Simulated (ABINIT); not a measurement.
Two runs on SiC (F-43m).

```xyz
2
Lattice="0.0000 2.1790 2.1790 2.1790 0.0000 2.1790 2.1790 2.1790 0.0000" Properties=species:S:1:pos:R:3 pbc="T T T"
Si    0.0000    0.0000    0.0000
C     1.0895    1.0895    1.0895
```

The cell and positions come from the Crystallography Open Database and are kept as given unless a step says otherwise.

The first (ABINIT, G0W0 on PBE, norm-conserving files, 6×6×6 mesh, 99 bands, screening to 217.7 eV, Godby-Needs plasmon pole) moved the gap on the mesh from 1.36 eV to 2.09 eV.

Q: What gap does the second give (ABINIT, QSGW on PBE, norm-conserving files, 6×6×6 mesh, 99 bands, screening to 217.7 eV, Godby-Needs plasmon pole, carried to self-consistency)?

2.57 eV, that is +0.48 eV from the first. Updating levels and orbitals weakens the screening, and without vertex terms the gap overshoots.

In the updated screening the q = 0 part is built from Kohn-Sham bands under a rigid shift, the other q from the quasiparticle levels.

Wall times in the study that this comes from, which may hold more runs than are used here (ABINIT, PBE, SiC, 2 atoms, cutoff 37 Ha), all on 8 MPI ranks of AMD EPYC 7R43 (Zen 3), shared host:

| run | k-mesh | bands | screening cutoff | frequencies | runs | wall time |
| --- | --- | --- | --- | --- | --- | --- |
| SCF | 8×8×8 | – | – | – | 1 | 7 s |
| states at fixed density | 6×6×6 | 107 | – | – | 1 | 12 s |
| screening | 6×6×6 | 99 | 8 Ha | plasmon pole | 1 | 38 s |
| G0W0 self-energy | 6×6×6 | 99 | 8 Ha | plasmon pole | 1 | 14 s |
| QSGW self-energy, one cycle | 6×6×6 | 99 | 8 Ha | plasmon pole | 6 | 6 to 8.2 min each |
| screening, one cycle | 6×6×6 | 99 | 8 Ha | plasmon pole | 10 | 3 to 33 s each |

Each time is that of one step. Some steps read the files of earlier runs, which need not all be listed here.

[Paths, hosts, dates, memory and timing lines, banners, echoed tables and standing remarks are left out of the program output.]

[Logs are printed without paths, hosts, clocks, repeated set-up lines and the standing remarks that a program may print on its own settings, such as how far it seeks lower states.]

[Runs of the session that timed out or met a known fault of the program may be left out.]

[Hosts, paths, dates, database ids (printed as entryN), source tags and the programs' standing remarks are cut or masked in the printed files.]

[G0W0 gaps are taken among the corrected bands and points alone; a level outside them can change the order at an edge.]

[Where the unnamed code stands beside ABINIT at settings called matched, ABINIT's density can come from a denser mesh and the files from another edition; pairs whose starting gaps differed by over 0.03 eV were left out, so agreement reads better than it is.]
